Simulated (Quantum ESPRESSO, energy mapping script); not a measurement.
Entries from a set of simulations; values are calculated unless marked as measured.

```cif
data_crb2
_symmetry_space_group_name_H-M 'P6/mmm'
_symmetry_Int_Tables_number 191
_cell_length_a 2.8809
_cell_length_b 2.8809
_cell_length_c 3.0700
_cell_angle_alpha 90.000
_cell_angle_beta 90.000
_cell_angle_gamma 120.000
_cell_volume 22.07
loop_
_atom_site_label
_atom_site_type_symbol
_atom_site_symmetry_multiplicity
_atom_site_Wyckoff_symbol
_atom_site_fract_x
_atom_site_fract_y
_atom_site_fract_z
_atom_site_occupancy
Cr1 Cr 1 a 0.00000 0.00000 0.00000 1
B1 B 2 d 0.33333 0.66667 0.50000 1
_calc_subject 'Spin model of CrB2 from collinear orders (strain in the xy plane -3 %)'
_calc_method 'PBE, GBRV potentials (and 1 further level or step)'
_calc_program 'Quantum ESPRESSO 7.5 and energy mapping script 1'
_calc_settings_of_one_run 'cutoff 612.26 eV, 11×11×7 k-mesh, Fermi-Dirac occupations, smearing width 0.1 eV, collinear spin, GBRV 1.5 ultrasoft, starting moments 2.5 -2.5 0 0 0 0 μB'
_calc_notes 'Level: PBE, Quantum ESPRESSO with GBRV potentials. Strain in the xy plane -3 %. The state is antiferromagnetic; only a few collinear orders were tried. Couplings are for E = −Σ J e·e over ordered pairs of unit vectors. In the fitted orders moments change by up to 32 % against the parallel run of the same cell, so a model of fixed spins is doubtful here. Every order is gapless on its mesh at this level. In a metal exchange reaches farther, and a short model of fixed moments is less apt.'
_calc_lowest_order_tried 'compensated +− in cell C'
_calc_largest_fitted_value_cr_cr_at_3p07_a '17.7 meV'
```

Wall times in the study that this comes from, which may hold more runs than are used here (Quantum ESPRESSO's pw.x, SCF, PBE, spin-polarised, CrB2, cutoff 612.3 eV), all on 4 MPI ranks of Arm Neoverse V2, shared host:

| atoms | k-mesh | runs | wall time |
| --- | --- | --- | --- |
| 6 | 12×12×12 | 4 | 2.3 to 2.6 min each |
| 6 | 13×13×6 | 4 | 40 to 52 s each |
| 6 | 11×11×7 | 4 | 62 to 68 s each |
| 9 | 8×8×8 | 4 | 86 s to 1.8 min each |
| 9 | 13×13×4 | 3 | 85 s to 1.9 min each |

[Logs and program files are shortened in this print: banners, set-up blocks, solver, clock and traceback lines can be left out without a mark of their own.]

[Logs are printed without paths, hosts, clocks, repeated set-up lines and the standing remarks that a program may print on its own settings, such as how far it seeks lower states.]

[Hosts, paths, dates, database ids (printed as entryN), source tags and the programs' standing remarks are cut or masked in the printed files.]

[Where a cell is said to come from a database of computed structures, the database is the Materials Project.]
